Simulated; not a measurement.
## The self-interstitial O_i (4-fold void) in SnO2 (P4_2/mnm) at charge −1

Aim: the structure, spin and electronic states of O_i (4-fold void) in SnO2 (P4_2/mnm) with charge −1. The model is a cell of 72 host atoms with 1 O put in.

Method: plane-wave PAW DFT, r2SCAN; relaxation and single points of a defect supercell at fixed charge in a uniform background.

## 1. The starting structure

The cell holds 73 atoms: 24 Sn and 49 O. Cell: a = 9.516 Å, b = 9.516 Å, c = 9.602 Å, α = 90.0°, β = 90.0°, γ = 90.0°. It derives from SnO2 (space group P4_2/mnm). Nearest the centre at fractional (0.000, 0.250, 0.750): O73 at 0.00 Å, O17 at 1.90 Å, O15 at 1.90 Å, O54 at 1.90 Å, O52 at 1.90 Å, Sn32 at 2.51 Å, Sn14 at 2.51 Å, Sn49 at 2.51 Å. The cell carries charge −1.

The host's dielectric constants go in as inputs: (4.60, 4.60, 4.91) for the electrons alone, (13.48, 13.48, 10.42) with the ions, from a response run on this crystal (DFPT, PBEsol) at that run's own cell.

The cell's shortest repeat is 9.5 Å.

The total moment is held at 1 μB.

## 2. Relaxing the atoms, r2SCAN

Each atom starts 0.05 Å or so off its site in a random direction: a symmetric start keeps its symmetry, and would miss off-centre moves and Jahn–Teller distortions. Forces are taken at one point at (¼, ¼, ¼). The cell holds 1 electron more than the neutral one, with a uniform background that keeps it neutral on the whole. The electron count is odd, so at least one spin is unpaired; this run locks the moment at 1 μB.

File qm1_M1.relax/input.yaml:

```yaml
crystal:
  lattice:
    - [9.51550307, 0.0, 0.0]
    - [0.0, 9.51550307, 0.0]
    - [0.0, 0.0, 9.60204439]
  atoms:
    - { symbol: Sn, position: [0.25, 0.25, 0.16666667] }
    - { symbol: Sn, position: [0.0, 0.0, 0.0] }
    - { symbol: O, position: [0.09702862, 0.40297138, 0.16666667] }
    - { symbol: O, position: [0.40297138, 0.09702862, 0.16666667] }
    - { symbol: O, position: [0.15297138, 0.15297138, 0.0] }
    - { symbol: O, position: [0.34702862, 0.34702862, 0.0] }
    - { symbol: Sn, position: [0.25, 0.25, 0.5] }
    - { symbol: Sn, position: [0.0, 0.0, 0.33333333] }
    - { symbol: O, position: [0.09702862, 0.40297138, 0.5] }
    - { symbol: O, position: [0.40297138, 0.09702862, 0.5] }
    - { symbol: O, position: [0.15297138, 0.15297138, 0.33333333] }
    - { symbol: O, position: [0.34702862, 0.34702862, 0.33333333] }
    - { symbol: Sn, position: [0.25, 0.25, 0.83333333] }
    - { symbol: Sn, position: [0.0, 0.0, 0.66666667] }
    - { symbol: O, position: [0.09702862, 0.40297138, 0.83333333] }
    - { symbol: O, position: [0.40297138, 0.09702862, 0.83333333] }
    - { symbol: O, position: [0.15297138, 0.15297138, 0.66666667] }
    - { symbol: O, position: [0.34702862, 0.34702862, 0.66666667] }
    - { symbol: Sn, position: [0.25, 0.75, 0.16666667] }
    - { symbol: Sn, position: [0.0, 0.5, 0.0] }
    - { symbol: O, position: [0.09702862, 0.90297138, 0.16666667] }
    - { symbol: O, position: [0.40297138, 0.59702862, 0.16666667] }
    - { symbol: O, position: [0.15297138, 0.65297138, 0.0] }
    - { symbol: O, position: [0.34702862, 0.84702862, 0.0] }
    - { symbol: Sn, position: [0.25, 0.75, 0.5] }
    - { symbol: Sn, position: [0.0, 0.5, 0.33333333] }
    - { symbol: O, position: [0.09702862, 0.90297138, 0.5] }
    - { symbol: O, position: [0.40297138, 0.59702862, 0.5] }
    - { symbol: O, position: [0.15297138, 0.65297138, 0.33333333] }
    - { symbol: O, position: [0.34702862, 0.84702862, 0.33333333] }
    - { symbol: Sn, position: [0.25, 0.75, 0.83333333] }
    - { symbol: Sn, position: [0.0, 0.5, 0.66666667] }
    - { symbol: O, position: [0.09702862, 0.90297138, 0.83333333] }
    - { symbol: O, position: [0.40297138, 0.59702862, 0.83333333] }
    - { symbol: O, position: [0.15297138, 0.65297138, 0.66666667] }
    - { symbol: O, position: [0.34702862, 0.84702862, 0.66666667] }
    - { symbol: Sn, position: [0.75, 0.25, 0.16666667] }
    - { symbol: Sn, position: [0.5, 0.0, 0.0] }
    - { symbol: O, position: [0.59702862, 0.40297138, 0.16666667] }
    - { symbol: O, position: [0.90297138, 0.09702862, 0.16666667] }
    - { symbol: O, position: [0.65297138, 0.15297138, 0.0] }
    - { symbol: O, position: [0.84702862, 0.34702862, 0.0] }
    - { symbol: Sn, position: [0.75, 0.25, 0.5] }
    - { symbol: Sn, position: [0.5, 0.0, 0.33333333] }
    - { symbol: O, position: [0.59702862, 0.40297138, 0.5] }
    - { symbol: O, position: [0.90297138, 0.09702862, 0.5] }
    - { symbol: O, position: [0.65297138, 0.15297138, 0.33333333] }
    - { symbol: O, position: [0.84702862, 0.34702862, 0.33333333] }
    - { symbol: Sn, position: [0.75, 0.25, 0.83333333] }
    - { symbol: Sn, position: [0.5, 0.0, 0.66666667] }
    - { symbol: O, position: [0.59702862, 0.40297138, 0.83333333] }
    - { symbol: O, position: [0.90297138, 0.09702862, 0.83333333] }
    - { symbol: O, position: [0.65297138, 0.15297138, 0.66666667] }
    - { symbol: O, position: [0.84702862, 0.34702862, 0.66666667] }
    - { symbol: Sn, position: [0.75, 0.75, 0.16666667] }
    - { symbol: Sn, position: [0.5, 0.5, 0.0] }
    - { symbol: O, position: [0.59702862, 0.90297138, 0.16666667] }
    - { symbol: O, position: [0.90297138, 0.59702862, 0.16666667] }
    - { symbol: O, position: [0.65297138, 0.65297138, 0.0] }
    - { symbol: O, position: [0.84702862, 0.84702862, 0.0] }
    - { symbol: Sn, position: [0.75, 0.75, 0.5] }
    - { symbol: Sn, position: [0.5, 0.5, 0.33333333] }
    - { symbol: O, position: [0.59702862, 0.90297138, 0.5] }
    - { symbol: O, position: [0.90297138, 0.59702862, 0.5] }
    - { symbol: O, position: [0.65297138, 0.65297138, 0.33333333] }
    - { symbol: O, position: [0.84702862, 0.84702862, 0.33333333] }
    - { symbol: Sn, position: [0.75, 0.75, 0.83333333] }
    - { symbol: Sn, position: [0.5, 0.5, 0.66666667] }
    - { symbol: O, position: [0.59702862, 0.90297138, 0.83333333] }
    - { symbol: O, position: [0.90297138, 0.59702862, 0.83333333] }
    - { symbol: O, position: [0.65297138, 0.65297138, 0.66666667] }
    - { symbol: O, position: [0.84702862, 0.84702862, 0.66666667] }
    - { symbol: O, position: [0.0, 0.25, 0.75] }
  host:
    repeats: [2, 2, 3]
    atoms:
      - { symbol: Sn, position: [0.5, 0.5, 0.5] }
      - { symbol: Sn, position: [0.0, 0.0, 0.0] }
      - { symbol: O, position: [0.19405723, 0.80594277, 0.5] }
      - { symbol: O, position: [0.80594277, 0.19405723, 0.5] }
      - { symbol: O, position: [0.30594277, 0.30594277, 0.0] }
      - { symbol: O, position: [0.69405723, 0.69405723, 0.0] }
total_charge: -1
basis:
  ecutwfc: 500
  xc_grid: 2
hamiltonian:
  xc: r2scan
  pseudopotentials: { kind: paw, paw: { folder: soft_1 } }
kpoints:
  mp_grid: { grid: [1, 1, 1], shift: [0.25, 0.25, 0.25] }
magnetization:
  spin_polarized: true
  initial_magnetization: 1
  spin_locking: { lock_magnetization: hard }
scf:
  occupations: { method: fixed }
  max_iter: 80
output:
  forces: true
  charged_corrections:
    epsilon: [4.6, 4.6, 4.91]
    static_epsilon: [13.48, 13.48, 10.42]
    defect_position: [0.0, 0.25, 0.75]
relax:
  f_tol: 0.02
  max_steps: 80
  random_displacement: { amplitude: 0.05, seed: 4455 }
checkpoint:
  write: "../qm1_M1.relax.run"
  compress: false
  write_wavefunctions: true
  write_every: 100000
```

Started as:

```
$ dft run input.yaml --threads 4 --pin off --max-ram 15073MiB --backend cpu --events-out ev --progress --plain --runs-dir out
```

Numbers of over 12 decimals in the logs are rounded to 6 here.

The program printed:

```text
[... repeated set-up lines and file paths are left out, and long positions are rounded to six places ...]
Warning: This run holds its total moment fixed (magnetization.spin_locking.lock_magnetization: hard) and mixes its density by anderson or broyden (scf.mixing.algorithm, typed or taken by auto). [...]
Engine: dft, aarch64-unknown-linux-gnu
Pseudopotentials: kind: paw
Pseudopotential: Sn, paw, valence charge 14, recommended cutoff 500 eV (meta_gga), soft_1/Sn.paw
Pseudopotential: O, paw, valence charge 6, recommended cutoff 500 eV (meta_gga), soft_1/O.paw
Functional definition: r2SCAN
  parameter k0 = 0.174
  parameter k1 = 0.065
  parameter a1 = 4.9479
  exchange = r2scan_x(k0 = k0, k1 = k1, a1 = a1)
  correlation = r2scan_c
Crystal: 73 atoms, lattice volume = 869.415 Å³
Basis set: ecut = 500 eV, 22119 PW (Γ), exchange–correlation on 144×144×144 points (8 copies of the dense FFT grid, shifted against one another)
Bands: 389, of which v1, the nominal top of the filled ones, is band 316 counted from 1 (315 counted from 0)
Symmetry: 1 space group operations
k-points: 1
Non-local potential: Sn, projectors of the file, l = 0: 2, l = 1: 2, l = 2: 2, l = 3: 1
Non-local potential: O, projectors of the file, l = 0: 2, l = 1: 2, l = 2: 1
PAW form: soft (Blöchl's): semilocal exchange-correlation on the pseudo side does not see the compensation charge
PAW frozen core: Sn, regenerated for the run's functional (the file was generated under x = pbe(κ = 0.804, μ = 0.219515), c = pbe(β = 0.066725))
PAW frozen core: O, regenerated for the run's functional (the file was generated under x = pbe(κ = 0.804, μ = 0.219515), c = pbe(β = 0.066725))
PAW one-centre angular grid: Sn, 590 points (default); XC on 160 Gauss nodes
PAW one-centre angular grid: O, 302 points (default); XC on 160 Gauss nodes
Initial density: superposition of atomic densities (chi_scale 0.1, normalization cell, long waves kept (reshape's long-wave potential 0.24 eV rms))
Starting moments: Σ|m| = 1 μB on 73 of 73 sites
Initial wavefunctions: pseudopotential atomic-orbital guess
Functional: x = r2scan, c = r2scan; τ floored in thin density (d = 2e-4 eV/Å³)
SCF iter   1: F=—  HF=-172779.738976 eV  |F-HF|=—  |Δ(HF+E_count)|=         —  Δρ=4.62e-2 (↑4.34e-2 ↓4.62e-2)  dr2=7.18e1  dr2_τ=1.70e0  dr2_m=7.57e-2  M=1.000 μB ∫|m|=1.019 μB  β_m=1.20  ethr=3.10e-3  ⟨swp⟩=4.0  Hψ=2503  notcnv=0  defer=140
preconditioner: auto → Resta (q_TF=auto, 2.586 Å⁻¹)  ε∞=3.3  [insulator: Δε(μ)=0.142 eV  Ē_g=21.034 eV  n_scr=250 (ndim 8)  ℏωp=31.6 eV  f_vac=0.000  ε∞_Penn≈3.3]
spin=Collinear: Resta preconditioning applied to the charge; magnetization (m = ρ↑ − ρ↓) channel mixes plain (no charge-response kernel on spin).
SCF iter   2: F=—  HF=-172775.916485 eV  |F-HF|=—  |Δ(HF+E_count)|=    3.82e0  Δρ=3.39e-2 (↑3.39e-2 ↓3.02e-2)  dr2=2.85e1  dr2_τ=5.58e-1  dr2_m=3.05e-1  M=1.000 μB ∫|m|=1.134 μB  β_m=1.20  ethr=3.10e-3  ⟨swp⟩=2.5  Hψ=1186  notcnv=0  defer=141  κ⁻¹=1.0e0(r=1)
SCF iter   3: F=—  HF=-172774.865875 eV  |F-HF|=—  |Δ(HF+E_count)|=    1.05e0  Δρ=2.19e-2 (↑2.11e-2 ↓2.19e-2)  dr2=1.04e1  dr2_τ=1.21e-1  dr2_m=2.13e-1  M=1.000 μB ∫|m|=1.803 μB  β_m=1.20  ethr=3.10e-3  ⟨swp⟩=2.5  Hψ=1148  notcnv=0  defer=140  κ⁻¹=5.9e-2(r=2)
SCF iter   4: F=—  HF=-172775.548786 eV  |F-HF|=—  |Δ(HF+E_count)|=   6.83e-1  Δρ=1.07e-2 (↑1.07e-2 ↓1.07e-2)  dr2=1.80e0  dr2_τ=3.66e-2  dr2_m=5.26e-2  M=1.000 μB ∫|m|=2.893 μB  β_m=1.20  ethr=1.65e-3  ⟨swp⟩=2.5  Hψ=1197  notcnv=0  defer=139  κ⁻¹=1.1e-2(r=3)
SCF iter   5: F=—  HF=-172776.134084 eV  |F-HF|=—  |Δ(HF+E_count)|=   5.85e-1  Δρ=5.63e-3 (↑5.63e-3 ↓5.42e-3)  dr2=4.50e-1  dr2_τ=1.31e-2  dr2_m=7.38e-3  M=1.000 μB ∫|m|=2.973 μB  β_m=1.20  ethr=2.85e-4  ⟨swp⟩=3.0  Hψ=1263  notcnv=0  defer=143  κ⁻¹=3.7e-3(r=4)
SCF iter   6: F=—  HF=-172776.419089 eV  |F-HF|=—  |Δ(HF+E_count)|=   2.85e-1  Δρ=1.98e-3 (↑1.98e-3 ↓1.90e-3)  dr2=5.84e-2  dr2_τ=1.77e-3  dr2_m=1.40e-3  M=1.000 μB ∫|m|=2.975 μB  β_m=1.20  ethr=7.13e-5  ⟨swp⟩=2.5  Hψ=1157  notcnv=0  defer=143  κ⁻¹=7.3e-4(r=5)
SCF iter   7: F=—  HF=-172776.465027 eV  |F-HF|=—  |Δ(HF+E_count)|=   4.59e-2  Δρ=8.55e-4 (↑8.55e-4 ↓8.04e-4)  dr2=1.05e-2  dr2_τ=3.34e-4  dr2_m=2.08e-4  M=1.000 μB ∫|m|=2.989 μB  β_m=1.20  ethr=9.25e-6  ⟨swp⟩=2.5  Hψ=1259  notcnv=0  defer=143  κ⁻¹=8.0e-5(r=6)
SCF iter   8: F=—  HF=-172776.473263 eV  |F-HF|=—  |Δ(HF+E_count)|=   8.24e-3  Δρ=4.53e-4 (↑4.46e-4 ↓4.53e-4)  dr2=2.96e-3  dr2_τ=8.77e-5  dr2_m=2.41e-5  M=1.000 μB ∫|m|=2.994 μB  β_m=1.20  ethr=1.67e-6  ⟨swp⟩=2.5  Hψ=1036  notcnv=0  defer=143  κ⁻¹=1.5e-5(r=7)
SCF iter   9: F=—  HF=-172776.476539 eV  |F-HF|=—  |Δ(HF+E_count)|=   3.28e-3  Δρ=1.55e-4 (↑1.55e-4 ↓1.55e-4)  dr2=3.64e-4  dr2_τ=1.05e-5  dr2_m=8.71e-6  M=1.000 μB ∫|m|=2.995 μB  β_m=1.20  ethr=4.69e-7  ⟨swp⟩=2.0  Hψ=1270  notcnv=0  defer=142  κ⁻¹=2.6e-6(r=8)
SCF iter  10: F=—  HF=-172776.476679 eV  |F-HF|=—  |Δ(HF+E_count)|=   1.40e-4  Δρ=6.77e-5 (↑6.77e-5 ↓6.65e-5)  dr2=8.97e-5  dr2_τ=1.73e-6  dr2_m=1.34e-6  M=1.000 μB ∫|m|=2.996 μB  β_m=1.20  ethr=5.76e-8  ⟨swp⟩=2.0  Hψ=983  notcnv=0  defer=143  κ⁻¹=3.3e-6(r=8)
[...]
relax step  10: F+E_penalty+E_count = -172782.92049863 eV  Δ(F+E_penalty+E_count) = -6.738e-8 eV  max|allowed force component| = 9.444e-3 eV/Å  Δτ_max = 0.0000 Å  (3 SCF iters, accepted)
NSCF: frozen V_eff on 1 k-points
the band table was solved once a step of the walk had ended and its energy, with any forces and stress, was formed, with the checks that follow a solve (3323 applications of the Hamiltonian). They found nothing against the state; [...]
iter 1 solved again at ethr=6.78e-12 eV; its pass at ethr=3.10e-3 eV (dr2=4.28e-8 eV) is discarded
SCF iter   1: F=—  HF=-172782.920499 eV  |F-HF|=—  |Δ(HF+E_count)|=         —  Δρ=1.62e-6 (↑1.37e-6 ↓1.62e-6)  dr2=4.27e-8  dr2_τ=9.19e-10  dr2_m=1.01e-9  M=1.000 μB ∫|m|=1.234 μB  β_m=1.20  ethr=6.78e-12  ⟨swp⟩=1.0  Hψ=2164  notcnv=0
SCF iter   2: F=-172782.920499 eV  HF=-172782.920499 eV  |F-HF|=1.98e-8  |Δ(HF+E_count)|=   1.68e-8  Δρ=1.05e-6 (↑1.05e-6 ↓1.05e-6)  dr2=2.26e-8  dr2_τ=3.96e-10  dr2_m=1.47e-11  M=1.000 μB ∫|m|=1.234 μB  ethr=6.77e-12  ⟨swp⟩=3.0  Hψ=1422  notcnv=0
SCF 11 converged in 2 iterations: F = -172782.920499 eV  dr2 = 2.26e-8
NSCF: frozen V_eff on 1 k-points
the band table was solved once a step of the walk had ended and its energy, with any forces and stress, was formed, with the checks that follow a solve (2430 applications of the Hamiltonian). They found nothing against the state; [...]
SCF converged after 2 iterations
Stability not checked: this state was not tested for a lower state beside it, because the mixer in use, unlike msr1, does not test its closes by its own steps (another_mixer; see scf.mixing.algorithm and scf.lower_state_search)
Magnetization: 1.0000 μB (316.0000 up, 315.0000 down)
Absolute magnetization: 1.2365 μB (∫|ρ↑−ρ↓|, with the PAW one-centre terms)
Spin contamination: 0.0105 ħ² per cell (⟨S²⟩ above its minimum at these occupations)
Per-site moments (μB) at R_I (Å): [(-9.703666831621273e-5, 0.844225), (-2.1098070046681095e-5, 0.841640), (-0.000144315, 0.849722), [... 70 left out ...]
Free energy (F): -172782.920499 eV
Harris-Foulkes:  -172782.920499 eV  (|F-HF|=1.98e-8)
Internal energy: -172782.920499 eV  (E = F + TS)
E sigma→0 (E₀):  -172782.920499 eV
Fermi energy:    9.783957 (↑ 9.783957, ↓ 9.226799) eV
--- Per-component energies (eV) ---
  E_band       = -1848.936564
  E_kinetic    = 12443.827606
  E_local      = -38134.311294  (includes V_loc(G=0)·N_el)
  E_nonlocal   = 6031.028064
  E_hartree    = 17396.491668
  E_xc         = -6236.138782
  E_vxc        = -7027.024762  (∫ρ·V_xc dr)
  E_paw        = -113688.476191  (= ΣΔE_a)
  E_vpaw       = -10395.653820  (= ΣTr[D̂ρ^β])
  E_aug_tail   = 0.015246  (compensation charges beyond the density's cutoff)
  E_vtau       = 440.198909  (kinetic-family band-sum trace: ∫τ·v_τ [+ j·A + Jᵃ·Aᵃ] dr)
  E_ewald      = -50611.439409
  E_core_change = 16.082594  (= ΣΔE_core)
  E_smearing   = -0.000000  (= −TS)
  E_closure    = 0.000000  (closes the sum)
  E_deformation_potential = -17.771851  (in the stress; not in F)
  Σ components = -172782.920499   (vs F -172782.920499, Δ=0.00e0)
--- Forces (eV/Å), atoms counted from 1 ---
  atom   1  Sn     0.00242438    -0.00533347    -0.00018950
  atom   2  Sn     0.00150914    -0.00312560    -0.00568233
  [... 10 atoms left out ...]
  atom  13  Sn     0.00253319    -0.00037701    -0.00286074
  atom  14  Sn    -0.00398662     0.00567500     0.00874172
  atom  15  O      0.00019229     0.00041912     0.00417889
  [... 1 atom left out ...]
  atom  17  O     -0.00827554     0.00009641     0.00457530
  [... 14 atoms left out ...]
  atom  32  Sn     0.00413459     0.00673710     0.00363766
  [... 9 atoms left out ...]
  atom  42  O     -0.00106509     0.00139656    -0.00078985
  [... 6 atoms left out ...]
  atom  49  Sn     0.00011900    -0.00873418     0.00425614
  [... 2 atoms left out ...]
  atom  52  O      0.00618353     0.00122047    -0.00503317
  [... 1 atom left out ...]
  atom  54  O     -0.00706994     0.00258532    -0.00114210
  [... 18 atoms left out ...]
  atom  73  O      0.00774458    -0.00868862    -0.00267939
  max |Σ_I F_I| component: 2.62e-3 eV/Å
--- Charged-cell corrections in eV (Makov–Payne, q = -1.000 e, ε = [13.480, 13.480, 10.420]) ---
  F (periodic)     = -172782.920499  (uncorrected; the corrections below are reported, never added to it)
  E_corr1          = +0.171879  (monopole, q²α_M/2ε̄L, of the cell on which ε is isotropic)
  F Makov-Payne    = -172782.748619  (F + E_corr1; no measured alignment; for a localised charge, not one spread in a band: unchecked)
  no potential alignment in this run, which stands beside a crystal: run the host's input off dft write-host-input, and read the two finished runs by dft place-levels (neither reads a slab, a wire or a sheet, whose cell leaves a vacuum)
--- Band table (eV) ---
  k-point 0 ↑: bands = ["-12.6453", "-12.6236", "-12.5914", "-12.5538", [... 381 left out ...] "20.9634", "21.0377", "21.1048", "21.1675"]
  k-point 0 ↓: bands = ["-12.6450", "-12.6231", "-12.5906", "-12.5529", [... 381 left out ...] "20.9689", "21.0414", "21.1113", "21.1754"]
--- Relaxed structure (10 steps of the walk, 10 accepted, 0 SCFs on fresh bases) ---
  F+E_penalty+E_count = -172782.92049863 eV   max|allowed force component| = 9.444e-3 eV/Å
  atoms:
    - { symbol: Sn, position: [0.247028, 0.250200, 0.167481] }
    - { symbol: Sn, position: [-0.003993, -2.223811523837268e-5, 0.000933] }
    [... 10 atoms left out ...]
    - { symbol: Sn, position: [0.243666, 0.253771, 0.836127] }
    - { symbol: Sn, position: [0.004312, 0.007591, 0.667632] }
    - { symbol: O, position: [0.109525, 0.428960, 0.844626] }
    [... 1 atom left out ...]
    - { symbol: O, position: [0.210593, 0.079257, 0.619946] }
    [... 14 atoms left out ...]
    - { symbol: Sn, position: [0.001031, 0.496186, 0.671032] }
    [... 9 atoms left out ...]
    - { symbol: O, position: [0.847965, 0.347947, -0.001208] }
    [... 6 atoms left out ...]
    - { symbol: Sn, position: [0.747416, 0.248207, 0.834501] }
    [... 2 atoms left out ...]
    - { symbol: O, position: [0.880963, 0.080059, 0.840133] }
    [... 1 atom left out ...]
    - { symbol: O, position: [0.838483, 0.353199, 0.668973] }
    [... 18 atoms left out ...]
    - { symbol: O, position: [0.074801, 0.213567, 0.716144] }
```

It took 10 min on 4 threads of Arm Neoverse V2, shared host; peak memory 4.9 GiB.

Relaxation path:

```
step  energy less that of the first step (eV)  largest force component (eV/Å)
   1                                   0.0000                          4.0147
   2                                  -3.4739                          1.5085
   3                                  -4.9404                          2.0220
   4                                  -6.0178                          0.6995
   5                                  -6.2650                          0.6313
   6                                  -6.3813                          0.4248
   7                                  -6.4293                          0.2598
   8                                  -6.4422                          0.0923
   9                                  -6.4438                          0.0093
  10                                  -6.4438                          0.0094
```

The atoms that moved most (Å, from the sites as typed, ahead of the random displacement, the mean shift of all atoms taken out):

```
atom      dx      dy      dz  length
 O17   0.549  -0.699  -0.447   0.995
 O73   0.712  -0.344  -0.323   0.855
 O15   0.119   0.250   0.110   0.298
 O10   0.218   0.151  -0.090   0.280
 O52  -0.209  -0.159   0.067   0.271
 O27  -0.187  -0.170  -0.044   0.257
 O23  -0.039   0.086   0.046   0.105
 O54  -0.081   0.061   0.024   0.104
```

The largest force component ends at 0.0094 eV/Å, within the tolerance of 0.02 eV/Å. The energy fell by 6.44 eV, counted from the randomly displaced start.

Neighbours of O73 at the end:

```
atom  distance (Å)
Sn13         2.014
 O17         2.039
Sn14         2.123
 O15         2.415
 O52         2.536
 O54         2.651
 Sn7         2.696
  O9         2.751
```

[end of part 1 of 2]

[Logs are printed without paths, hosts, clocks, repeated set-up lines and the standing remarks that a program may print on its own settings, such as how far it seeks lower states.]

[Hosts, paths, dates, database ids (printed as entryN), source tags and the programs' standing remarks are cut or masked in the printed files.]

[A defect's name tells the site on which it was built; relaxed atoms can leave that site.]

[For some hosts the program warned that the k-mesh of the response run may be too coarse for force constants and the static dielectric constant; such warnings are not shown here.]
